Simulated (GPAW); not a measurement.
## Energy-loss spectra of HgSe at finite momentum

What would EELS show for HgSe at finite q?

Method: DFT, LDA, plane-wave PAW (GPAW data sets), scalar-relativistic, RPA, finite momentum transfer, in GPAW 26.7.0.

**1. Starting point**

Symmetry: F-43m, No. 216, cubic system. The conventional cell has a = 6.078 Å, b = 6.078 Å, c = 6.078 Å, α = 90.00°, β = 90.00°, γ = 90.00°. Nearest to Hg lie 4 Se at 2.63 Å. Nearest to Se lie 4 Hg at 2.63 Å. Farther neighbours and most contacts between anions are not listed.

**2. Ground state**

First the ground state: is it a metal or has it a gap?

This step: DFT, LDA, plane-wave PAW (GPAW data sets), scalar-relativistic, ground state (GPAW 26.7.0).

Contents of gs.py:

```python
from ase import Atoms
from ase.dft.bandgap import bandgap
from gpaw import GPAW, PW, FermiDirac

atoms = Atoms(['Hg', 'Se'],
              cell=[[0.000000000000, 3.039000000000, 3.039000000000],
                    [3.039000000000, 0.000000000000, 3.039000000000],
                    [3.039000000000, 3.039000000000, 0.000000000000]],
              scaled_positions=[[0.000000000000, 0.000000000000, 0.000000000000],
                                [0.750000000000, 0.750000000000, 0.750000000000]],
              pbc=[True, True, True])
atoms.calc = GPAW(mode=PW(400), xc='LDA', kpts={'size': (6, 6, 6), 'gamma': True},
                  occupations=FermiDirac(0.05), maxiter=150, txt='gs.txt')
print('energy (eV)', atoms.get_potential_energy())
print('Fermi level (eV)', atoms.calc.get_fermi_level())
print('valence electrons', atoms.calc.get_number_of_electrons())
print('gap (eV)', bandgap(atoms.calc, output=None)[0])
print('direct gap (eV)', bandgap(atoms.calc, direct=True, output=None)[0])
atoms.calc.write('gs.gpw')
```

Launch:

```console
$ OMP_NUM_THREADS=1 python gs.py
```

Numbers of over 12 decimals in the logs are rounded to 6 here.

Output:

```text
__  _  _
 | _ |_)|_||  |
 |__||  | ||/\| - 26.7.0

Versions:
  Python: 3.12.14
  ASE:    3.29.0
  Numpy:  2.5.5
  Scipy:  1.18.1
  Libxc:  7.0.0

Input parameters:
  mode=PW(ecut=400.0),
  kpts=MonkhorstPack(size=(6, 6, 6), gamma=True),
  maxiter=150,
  occupations=Occupations(name='fermi-dirac', width=0.05, fixmagmom=False),
  xc=XC(name='LDA')

Diagonalizing LCAO Hamiltonian
Converting LCAO to pw mode

[...]
| band index |      eig [eV] | occ [0-2] |
|          0 |       -58.947 |     2.000 |
|        ... |               |           |
|          5 |        -3.137 |     2.000 |
|          6 |        -3.137 |     2.000 |
[...]
|         14 |         9.551 |     0.000 |
|         15 |         9.551 |     0.000 |

No gap
No difference between direct/indirect transitions

--- standard output ---
energy (eV) -6.228152
Fermi level (eV) 4.185021
valence electrons 24.0
gap (eV) 0.0
direct gap (eV) 0.0
[key lines of the parts left out:]
Converged in 9 steps
Free energy:      -6.228645
dipole moment: (-17.592301, -17.592301, -17.592301)  # |e|*Ang
```

Run time: 5.6 s. Hardware: 1 thread of Arm Neoverse V1, shared host; peak memory 0.13 GiB.

This step gave:

* energy: -6.228 eV
* Fermi energy: 4.185 eV
* electrons: 24

There are states at the Fermi level within the smearing, so the occupations stay smeared.

**3. Bands for the response**

At the fixed density, many empty bands are solved on the mesh of the response, since the spectrum sums over them.

This step: DFT, LDA, plane-wave PAW (GPAW data sets), scalar-relativistic, bands at fixed density (GPAW 26.7.0).

Contents of nscf.py:

```python
from ase.dft.bandgap import bandgap
from gpaw import GPAW, FermiDirac

calc = GPAW('gs.gpw').fixed_density(kpts={'size': (13, 13, 13), 'gamma': True}, nbands=47, convergence={'bands': 41},
                                    occupations=FermiDirac(0.05), txt='nscf.txt')
print('gap (eV)', bandgap(calc, output=None)[0])
print('direct gap (eV)', bandgap(calc, direct=True, output=None)[0])
print('top band over the Fermi level (eV)', min(calc.get_eigenvalues(kpt=k)[40] for k in range(len(calc.get_ibz_k_points()))) - calc.get_fermi_level())
calc.write('full.gpw', mode='all')
```

Launch:

```console
$ OMP_NUM_THREADS=1 python nscf.py
```

Output:

```text
Diagonalizing LCAO Hamiltonian
Converting LCAO to pw mode
convergence criteria:
- Maximum integral of absolute [eigenst]ate change: 4e-08 eV^2 / valence electron
maximum number of iterations: 150

SCF iterations
|iter     |      energy | eigst |  dens |
|iter:   1||             | +3.42 |       |
|iter:   2||             | +2.06 |       |
|iter:   3||             | +1.05 |       |
[...]
|iter:  11||             | -6.17 |       |
|iter:  12||             | -6.86 |       |
|iter:  13||             | -7.53c|       |
SCF steps: 13
  __  _  _
 | _ |_)|_||  |
 |__||  | ||/\| - 26.7.0

Versions:
  Python: 3.12.14
  ASE:    3.29.0
  Numpy:  2.5.5
  Scipy:  1.18.1
  Libxc:  7.0.0

Input parameters:
  mode=PW(ecut=400.0),
  convergence={'bands': 41},
  gpts=array([20, 20, 20]),
  kpts=MonkhorstPack(size=(13, 13, 13), gamma=True),
  maxiter=150,
  nbands=47,
  occupations=Occupations(name='fermi-dirac', width=0.05, fixmagmom=False),
  parallel={},
  xc=XC(name='LDA')

--- standard output ---
gap (eV) 0.0
direct gap (eV) 0.0
top band over the Fermi level (eV) 31.751740
```

Run time: 76 s. Hardware: 1 thread; peak memory 0.22 GiB.

**4. Loss at finite momentum**

At finite momentum transfer the loss function −Im 1/ε shows plasmons and single-particle transitions.

This step: DFT, LDA, plane-wave PAW (GPAW data sets), scalar-relativistic, RPA, finite momentum transfer (GPAW 26.7.0).

Contents of eels.py:

```python
import numpy as np
from gpaw.response.df import DielectricFunction

df = DielectricFunction('full.gpw', frequencies={'type': 'nonlinear', 'domega0': 0.03, 'omega2': 8},
                        ecut=50,
                        eta=0.1,
                        nbands=41,
                        txt='df.txt')
for i, q_c in enumerate([[0.0769230769, 0.0769230769, 0.0000000000], [0.2307692308, 0.2307692308, 0.0000000000], [0.3846153846, 0.3846153846, 0.0000000000], [0.4615384615, 0.4615384615, 0.0000000000]]):
    df.get_eels_spectrum(xc='RPA', q_c=np.array(q_c), filename=f'eels_{i}.csv')
```

Launch:

```console
$ OMP_NUM_THREADS=1 python eels.py
```

Output:

```text
Using integrator: PointIntegrator
NonLinearFrequencyDescriptor(from 0.000 to 98.221 eV, 539 points)
Nonperiodic BCs:  [False False False]
Using integrator: PointIntegrator
NonLinearFrequencyDescriptor(from 0.000 to 98.221 eV, 539 points)
Nonperiodic BCs:  [False False False]
Using integrator: PointIntegrator

Calculating chi0 body with:
    Ground state adapter containing:
    Number of spins: 1
    Number of kpoints: 2197
    Number of irreducible kpoints: 84
    Number of completely occupied states: 10
    Number of partially occupied states: 13

    Linear response parametrization:
    q_c: [0.0769230769, 0.0769230769, 0.0]
    Number of frequency points: 539
    Planewave cutoff: 50.0
    Number of bands: 41
    Number of planewaves: 55
    Broadening (eta): 0.1

Integrating chi0 body.

Symmetries of q_c:
    Direct symmetries (Uq -> q): 4
    Indirect symmetries (TUq -> q): 4
In total 8 allowed symmetries.

364 groups of equivalent kpoints. 83.431953% reduction.

Integral kind: spectral function
```

It took 75 s on 1 thread; peak memory 0.3 GiB.

Numbers from this step:

- centre of weight of the strongest loss peak in the window: 14.66 eV

The loss function −Im 1/ε(q,E) has structure finer than the step of the table below, so its rows give means over 2 eV, whole bins alone (the curve runs from 0 to 29.9 eV). Peaks (eV: height): q = 0.16 Å⁻¹ 12.3: 0.993, 14.8: 1.45, 19.3: 1.04; q = 0.48 Å⁻¹ 11.9: 0.890, 14.9: 1.15, 19.9: 1.06; q = 0.80 Å⁻¹ 20.1: 1.12; q = 0.95 Å⁻¹ 20.4: 1.10.

The momentum lies along (0.00, 0.00, 1.00); sum at mesh points, not converged in k. Loss function −Im 1/ε(q,E) against energy loss; means over each step:

```tsv
energy loss (eV)	q = 0.16 Å⁻¹	q = 0.48 Å⁻¹	q = 0.80 Å⁻¹	q = 0.95 Å⁻¹
2	0.0633	0.0270	0.00755	0.00346
4	0.124	0.0990	0.0355	0.0207
6	0.176	0.144	0.110	0.0852
8	0.275	0.253	0.215	0.198
10	0.500	0.493	0.426	0.367
12	0.858	0.768	0.625	0.510
14	1.18	0.942	0.641	0.542
16	1.09	1.03	0.812	0.693
18	0.765	0.828	0.879	0.810
20	0.955	1.00	1.03	0.992
22	0.852	0.888	0.923	0.919
24	0.741	0.802	0.825	0.840
26	0.622	0.617	0.643	0.666
28	0.560	0.555	0.560	0.579
```

**5. What came out**

* centre of weight of the strongest loss peak in the window (loss at finite momentum, q = 0.16 per Å): 14.7 eV

**Reading.** At q = 0.16 Å⁻¹ the loss function has distinct maxima near 12.3 eV, 14.8 eV, 16.6 eV and 19.3 eV. Heights and fine structure depend on the k-mesh and the broadening typed. Spin-orbit coupling is left out although heavy atoms are present. The window ends at 30 eV, and stronger loss can lie above it. 

[Machine, clock and banner lines and Python warnings are left out of the logs.]

[Logs are printed without paths, hosts, clocks, repeated set-up lines and the standing remarks that a program may print on its own settings, such as how far it seeks lower states.]

[Hosts, paths, dates, database ids (printed as entryN), source tags and the programs' standing remarks are cut or masked in the printed files.]
